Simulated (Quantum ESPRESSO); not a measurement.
**SrFeO3: energy against a fixed spin moment**

Wanted: E(M) for SrFeO3 from a parallel start.

Main program and level: Quantum ESPRESSO 7.5; PBE with U = 5.62 eV on Fe d (ortho-atomic projectors); plane waves with GBRV 1.5 PBE potentials, no spin-orbit coupling.

## (1) The starting structure

It takes space group Pm-3m (No. 221, cubic). Conventional cell: a = 3.829 Å, b = 3.829 Å, c = 3.829 Å, α = 90.00°, β = 90.00°, γ = 90.00°. Nearest to Sr lie 12 O at 2.71 Å. Nearest to Fe lie 6 O at 1.91 Å. Nearest to O lie 2 Fe at 1.91 Å and 4 Sr at 2.71 Å. Farther neighbours and most contacts between anions are not listed.

The cell comes from Materials Project 2023-11-01, a database of computed structures, and need not be the stable phase.

## (2) The free run

File pw.in:

```
&CONTROL
  calculation = 'scf'
  prefix = 'pwscf'
  outdir = './tmp'
  pseudo_dir = './pseudo'
  disk_io = 'nowf'
  tprnfor = .true.
  tstress = .true.
/
&SYSTEM
  ibrav = 0
  celldm(1) = 8
  nat = 5
  ntyp = 3
  ecutwfc = 40
  ecutrho = 280
  nbnd = 33
  occupations = 'smearing'
  smearing = 'fd'
  degauss = 0.00999582
  nspin = 2
  starting_magnetization(1) = 0
  starting_magnetization(2) = 0.25
  starting_magnetization(3) = 0
/
&ELECTRONS
  conv_thr = 1d-08
  electron_maxstep = 150
  mixing_beta = 0.3
/
ATOMIC_SPECIES
Sr     87.6200 sr_pbe_v1.uspp.F.UPF
Fe     55.8450 fe_pbe_v1.5.uspp.F.UPF
O      15.9990 o_pbe_v1.2.uspp.F.UPF
CELL_PARAMETERS alat
   0.9044261814408    0.0000000000000    0.0000000000000
   0.0000000000000    0.9044261814408    0.0000000000000
   0.0000000000000    0.0000000000000    0.9044261814408
ATOMIC_POSITIONS crystal
Sr      0.0000000000    0.0000000000    0.0000000000
Fe      0.5000000000    0.5000000000    0.5000000000
O       0.0000000000    0.5000000000    0.5000000000
O       0.5000000000    0.0000000000    0.5000000000
O       0.5000000000    0.5000000000    0.0000000000
K_POINTS automatic
6 6 6 0 0 0
HUBBARD {ortho-atomic}
U Fe-3d 5.6200
```

Run with:

```bash
$ OMP_NUM_THREADS=1 mpirun -n 2 pw.x -nk 2 -in pw.in > pw.out
```

The program printed:

```text
Program PWSCF v.7.5 starts

     Message from routine setup:
     using ibrav=0 with symmetry is DISCOURAGED, use correct ibrav instead

     K-points division:     npool     =       2
     Subspace diagonalization in iterative solution of the eigenvalue problem:

     G-vector sticks info
     --------------------
     sticks:   dense  smooth     PW     G-vecs:    dense   smooth      PW
     Sum        1177     673    213                30047    13037    2301

     Using Slab Decomposition

     bravais-lattice index     =            0
     lattice parameter (alat)  =       8.0000  a.u.
     unit-cell volume          =     378.7820 (a.u.)^3
     number of atoms/cell      =            5
     number of atomic types    =            3
     number of electrons       =        44.00
     number of Kohn-Sham states=           33
     kinetic-energy cutoff     =      40.0000  Ry
     charge density cutoff     =     280.0000  Ry
     scf convergence threshold =      1.0E-08
     mixing beta               =       0.3000
     number of iterations used =            8  plain     mixing
     Exchange-correlation= SLA  PW   PBE  PBE
                           (   1   4   3   4   0   0   0)
     Hubbard projectors: ortho-atomic
     Hubbard parameters of DFT+U (Dudarev formulation) in eV:
     U(Fe-3d) =  5.6200

     Internal variables: lda_plus_u =T, lda_plus_u_kind = 0

     Internal variables: orbital_resolved =F, hub_pot_fix =F, apply_U = F

     celldm(1)=   8.000000  celldm(2)=   0.000000  celldm(3)=   0.000000
     celldm(4)=   0.000000  celldm(5)=   0.000000  celldm(6)=   0.000000

     crystal axes: (cart. coord. in units of alat)
               a(1) = (   0.904426   0.000000   0.000000 )
               a(2) = (   0.000000   0.904426   0.000000 )
               a(3) = (   0.000000   0.000000   0.904426 )

     reciprocal axes: (cart. coord. in units 2 pi/alat)
               b(1) = (  1.105673  0.000000  0.000000 )
               b(2) = (  0.000000  1.105673  0.000000 )
               b(3) = (  0.000000  0.000000  1.105673 )

     PseudoPot. # 1 for Sr read from file:
     sr_pbe_v1.uspp.F.UPF
     Pseudo is Ultrasoft + core correction, Zval = 10.0
     Generated by new atomic code, or converted to UPF format
     Using radial grid of  883 points,  6 beta functions with:
                l(1) =   0
                l(2) =   0
                l(3) =   1
                l(4) =   1
                l(5) =   2
                l(6) =   2
     Q(r) pseudized with  6 coefficients,  rinner =    1.400   1.400   1.400
                                                       1.400   1.400

     PseudoPot. # 2 for Fe read from file:
     fe_pbe_v1.5.uspp.F.UPF
     Pseudo is Ultrasoft + core correction, Zval = 16.0
     Generated by new atomic code, or converted to UPF format
     Using radial grid of  861 points,  6 beta functions with:
                l(1) =   0
                l(2) =   0
                l(3) =   1
                l(4) =   1
                l(5) =   2
                l(6) =   2
     Q(r) pseudized with  8 coefficients,  rinner =    1.000   1.000   1.000
                                                       1.000   1.000

     PseudoPot. # 3 for O  read from file:
     o_pbe_v1.2.uspp.F.UPF
     Pseudo is Ultrasoft + core correction, Zval =  6.0
     Generated by new atomic code, or converted to UPF format
     Using radial grid of  737 points,  5 beta functions with:
                l(1) =   0
                l(2) =   0
                l(3) =   1
                l(4) =   1
                l(5) =   2
     Q(r) pseudized with  8 coefficients,  rinner =    0.900   0.900   0.900
                                                       0.900   0.900

     atomic species   valence    mass     pseudopotential
     Sr               10.00    87.62000     Sr( 1.00)
     Fe               16.00    55.84500     Fe( 1.00)
     O                 6.00    15.99900     O ( 1.00)

     Starting magnetic structure
     atomic species   magnetization
     Sr              0.000
     Fe              0.250
     O               0.000

     48 Sym. Ops., with inversion, found

   Cartesian axes

     site n.     atom                  positions (alat units)
         1        Sr     tau(   1) = (   0.0000000   0.0000000   0.0000000  )
         2        Fe     tau(   2) = (   0.4522131   0.4522131   0.4522131  )
         3        O      tau(   3) = (   0.0000000   0.4522131   0.4522131  )
         4        O      tau(   4) = (   0.4522131   0.0000000   0.4522131  )
         5        O      tau(   5) = (   0.4522131   0.4522131   0.0000000  )

     number of k points=    20  Fermi-Dirac smearing, width (Ry)=  0.0100
                       cart. coord. in units 2pi/alat
        k(    1) = (   0.0000000   0.0000000   0.0000000), wk =   0.0046296
        k(    2) = (   0.0000000   0.0000000   0.1842789), wk =   0.0277778
        k(    3) = (   0.0000000   0.0000000   0.3685578), wk =   0.0277778
        k(    4) = (   0.0000000   0.0000000  -0.5528367), wk =   0.0138889
        k(    5) = (   0.0000000   0.1842789   0.1842789), wk =   0.0555556
        [... 15 further k-points ...]

     Dense  grid:    30047 G-vectors     FFT dimensions: (  40,  40,  40)

     Smooth grid:    13037 G-vectors     FFT dimensions: (  30,  30,  30)

     Check: negative core charge=   -0.000023
     Generating pointlists ...
     new r_m :   0.2638 (alat units)  2.1104 (a.u.) for type    1
     new r_m :   0.1865 (alat units)  1.4923 (a.u.) for type    2
     new r_m :   0.1865 (alat units)  1.4923 (a.u.) for type    3

     Initial potential from superposition of free atoms

     starting charge      42.9663, renormalised to      44.0000

     negative rho (up, down):  3.307E-02 3.309E-02

     STARTING HUBBARD OCCUPATIONS:

     =================== HUBBARD OCCUPATIONS ===================
     ------------------------ ATOM    2 ------------------------
     Tr[ns(  2)] (up, down, total) =   5.00000  0.00000  5.00000
     Atomic magnetic moment for atom   2 =   5.00000
     [... lines left out ...]
     Number of occupied Hubbard levels =    5.0000

     Atomic wfc used for Hubbard projectors are orthogonalized

     Starting wfcs are   38 randomized atomic wfcs

     Self-consistent Calculation

     iteration #  1     ecut=    40.00 Ry     beta= 0.30
     Davidson diagonalization with overlap
     ethr =  1.00E-02,  avg # of iterations =  3.7

     =================== HUBBARD OCCUPATIONS ===================
     ------------------------ ATOM    2 ------------------------
     Tr[ns(  2)] (up, down, total) =   4.56275  0.39412  4.95687
     Atomic magnetic moment for atom   2 =   4.16862
     [... lines left out ...]
     Number of occupied Hubbard levels =    4.9569

     negative rho (up, down):  3.285E-02 3.286E-02

     total energy              =    -417.14193573 Ry
     estimated scf accuracy    <       1.34905634 Ry

     total magnetization       =     4.00 Bohr mag/cell
     absolute magnetization    =     4.46 Bohr mag/cell

     iteration #  2     ecut=    40.00 Ry     beta= 0.30
     Davidson diagonalization with overlap
     ethr =  3.07E-03,  avg # of iterations =  1.9

     negative rho (up, down):  3.288E-02 3.287E-02

     total energy              =    -417.37018585 Ry
     estimated scf accuracy    <       0.50535993 Ry

     total magnetization       =     4.15 Bohr mag/cell
     absolute magnetization    =     4.20 Bohr mag/cell

     iteration #  3     ecut=    40.00 Ry     beta= 0.30
     Davidson diagonalization with overlap
     ethr =  1.15E-03,  avg # of iterations =  1.5

     negative rho (up, down):  3.307E-02 3.305E-02

     total energy              =    -417.44251398 Ry
     estimated scf accuracy    <       0.06172418 Ry

     total magnetization       =     4.06 Bohr mag/cell
     absolute magnetization    =     4.36 Bohr mag/cell

     [... further iterations left out ...]

     iteration #  9     ecut=    40.00 Ry     beta= 0.30
     Davidson diagonalization with overlap
     ethr =  1.40E-08,  avg # of iterations =  1.5

     negative rho (up, down):  3.378E-02 3.376E-02

     total energy              =    -417.45577950 Ry
     estimated scf accuracy    <       0.00000038 Ry

     total magnetization       =     4.14 Bohr mag/cell
     absolute magnetization    =     4.41 Bohr mag/cell

     iteration # 10     ecut=    40.00 Ry     beta= 0.30
     Davidson diagonalization with overlap
     ethr =  8.67E-10,  avg # of iterations =  2.3

     negative rho (up, down):  3.378E-02 3.376E-02

     total energy              =    -417.45577984 Ry
     estimated scf accuracy    <       0.00000004 Ry

     total magnetization       =     4.15 Bohr mag/cell
     absolute magnetization    =     4.41 Bohr mag/cell

     iteration # 11     ecut=    40.00 Ry     beta= 0.30
     Davidson diagonalization with overlap
     ethr =  8.30E-11,  avg # of iterations =  2.5

     negative rho (up, down):  3.378E-02 3.376E-02

     total energy              =    -417.45577990 Ry
     estimated scf accuracy    <       0.00000002 Ry

     total magnetization       =     4.15 Bohr mag/cell
     absolute magnetization    =     4.41 Bohr mag/cell

     iteration # 12     ecut=    40.00 Ry     beta= 0.30
     Davidson diagonalization with overlap
     ethr =  4.68E-11,  avg # of iterations =  1.7

     negative rho (up, down):  3.378E-02 3.376E-02

     Magnetic moment per site  (integrated on atomic sphere of radius R)
     atom   1 (R=0.264)  charge=  7.5426  magn=  0.0054
     atom   2 (R=0.187)  charge= 12.7763  magn=  3.6270
     atom   3 (R=0.187)  charge=  5.2945  magn=  0.0460
     atom   4 (R=0.187)  charge=  5.2945  magn=  0.0460
     atom   5 (R=0.187)  charge=  5.2945  magn=  0.0460

     End of self-consistent calculation

     =================== HUBBARD OCCUPATIONS ===================
     ------------------------ ATOM    2 ------------------------
     Tr[ns(  2)] (up, down, total) =   4.79988  0.87414  5.67403
     Atomic magnetic moment for atom   2 =   3.92574
     [... lines left out ...]
     Number of occupied Hubbard levels =    5.6740

     [... lines left out ...]
     the Fermi energy is    10.7274 ev

!    total energy              =    -417.45577996 Ry
     estimated scf accuracy    <          1.4E-09 Ry
     smearing contrib. (-TS)   =      -0.00534404 Ry
     internal energy E=F+TS    =    -417.45043592 Ry

     The total energy is F=E-TS. E is the sum of the following terms:
     one-electron contribution =    -201.81433550 Ry
     hartree contribution      =     125.25018294 Ry
     xc contribution           =     -69.63754399 Ry
     ewald contribution        =    -271.43107296 Ry
     Hubbard energy            =       0.18233359 Ry

     total magnetization       =     4.15 Bohr mag/cell
     absolute magnetization    =     4.41 Bohr mag/cell

     convergence has been achieved in  12 iterations

     negative rho (up, down):  3.378E-02 3.376E-02

     Forces acting on atoms (cartesian axes, Ry/au):

     atom    1 type  1   force =     0.00000000    0.00000000    0.00000000
     atom    2 type  2   force =     0.00000000    0.00000000    0.00000000
     atom    3 type  3   force =     0.00000000    0.00000000    0.00000000
     atom    4 type  3   force =     0.00000000    0.00000000    0.00000000
     atom    5 type  3   force =     0.00000000    0.00000000    0.00000000

     Total force =     0.000000     Total SCF correction =     0.000000

     Computing stress (Cartesian axis) and pressure

     negative rho (up, down):  3.378E-02 3.376E-02
          total   stress  (Ry/bohr**3)                   (kbar)     P=      115.83
   0.00078736   0.00000000   0.00000000          115.83        0.00        0.00
   0.00000000   0.00078736   0.00000000            0.00      115.83        0.00
   0.00000000   0.00000000   0.00078736            0.00        0.00      115.83

=------------------------------------------------------------------------------=
   JOB DONE.
=------------------------------------------------------------------------------=
```

Wall time 48 s (2 MPI ranks of AMD EPYC 7R43, shared host); peak memory 0.32 GiB; 95 s of CPU time.

Spin moment in the atom's sphere by atom:

```csv
atom,spin moment in the atom's sphere (μB)
Sr1,0.01
Fe2,3.63
O3,0.05
O4,0.05
O5,0.05
```

Read from the output:

- smearing term TS: 0.07271 eV
- pressure: 11.58 GPa
- magnetization: 4.146 μB
- absolute magnetization: 4.407 μB
- final state: ferromagnetic

## (3) Moment fixed at 0 μB

The two spin channels are filled to separate Fermi energies, so that the total moment meets the target. Half of the up one less the down one is the slope dE/dM.

pw.in, as its differences from that of step 2:

```diff
@@ -16,3 +16,3 @@
   ecutrho = 280
-  nbnd = 33
+  nbnd = 34
   occupations = 'smearing'
@@ -22,4 +22,5 @@
   starting_magnetization(1) = 0
-  starting_magnetization(2) = 0.25
+  starting_magnetization(2) = 0.0125
   starting_magnetization(3) = 0
+  tot_magnetization = 0
 /
```

The program printed:

```text
     [... lines left out ...]
Program PWSCF v.7.5 starts
     [... lines left out ...]
     number of atoms/cell      =            5
     [... lines left out ...]
     number of electrons       =        44.00 (up:  22.00, down:  22.00)
     number of Kohn-Sham states=           34
     kinetic-energy cutoff     =      40.0000  Ry
     charge density cutoff     =     280.0000  Ry
     scf convergence threshold =      1.0E-08
     [... lines left out ...]
     48 Sym. Ops., with inversion, found
     [... lines left out ...]
     number of k points=    20  Fermi-Dirac smearing, width (Ry)=  0.0100
     [... lines left out ...]
     iteration # 19     ecut=    40.00 Ry     beta= 0.30
     [... lines left out ...]
     Magnetic moment per site  (integrated on atomic sphere of radius R)
     atom   1 (R=0.264)  charge=  7.5313  magn=  0.0016
     atom   2 (R=0.187)  charge= 12.9248  magn=  0.1384
     atom   3 (R=0.187)  charge=  5.2488  magn= -0.0454
     atom   4 (R=0.187)  charge=  5.2488  magn= -0.0454
     atom   5 (R=0.187)  charge=  5.2488  magn= -0.0454
     [... lines left out ...]
     Tr[ns(  2)] (up, down, total) =   3.14059  2.98993  6.13052
     [... lines left out ...]
     the spin up/dw Fermi energies are    10.1797   10.3072 ev
!    total energy              =    -417.24796564 Ry
     estimated scf accuracy    <          1.4E-09 Ry
     smearing contrib. (-TS)   =      -0.02989582 Ry
     [... lines left out ...]
     total magnetization       =    -0.00 Bohr mag/cell
     absolute magnetization    =     0.31 Bohr mag/cell
     convergence has been achieved in  19 iterations
     [... lines left out ...]
     Total force =     0.000000     Total SCF correction =     0.000000
     [... lines left out ...]
          total   stress  (Ry/bohr**3)                   (kbar)     P=       11.60
     [... lines left out ...]
```

Run time: 71 s. Hardware: 2 MPI ranks; peak memory 0.32 GiB.

Read from the output:

- magnetization: 0 μB
- absolute magnetization: 0.31 μB
- half the difference of the two Fermi energies: -63.7 meV
- largest moment: 0.1384 μB

[end of part 1 of 2]

[Logs and program files are shortened in this print: banners, set-up blocks, solver, clock and traceback lines can be left out without a mark of their own.]

[Logs are printed without paths, hosts, clocks, repeated set-up lines and the standing remarks that a program may print on its own settings, such as how far it seeks lower states.]

[Hosts, paths, dates, database ids (printed as entryN), source tags and the programs' standing remarks are cut or masked in the printed files.]

[Where a cell is said to come from a database of computed structures, the database is the Materials Project.]
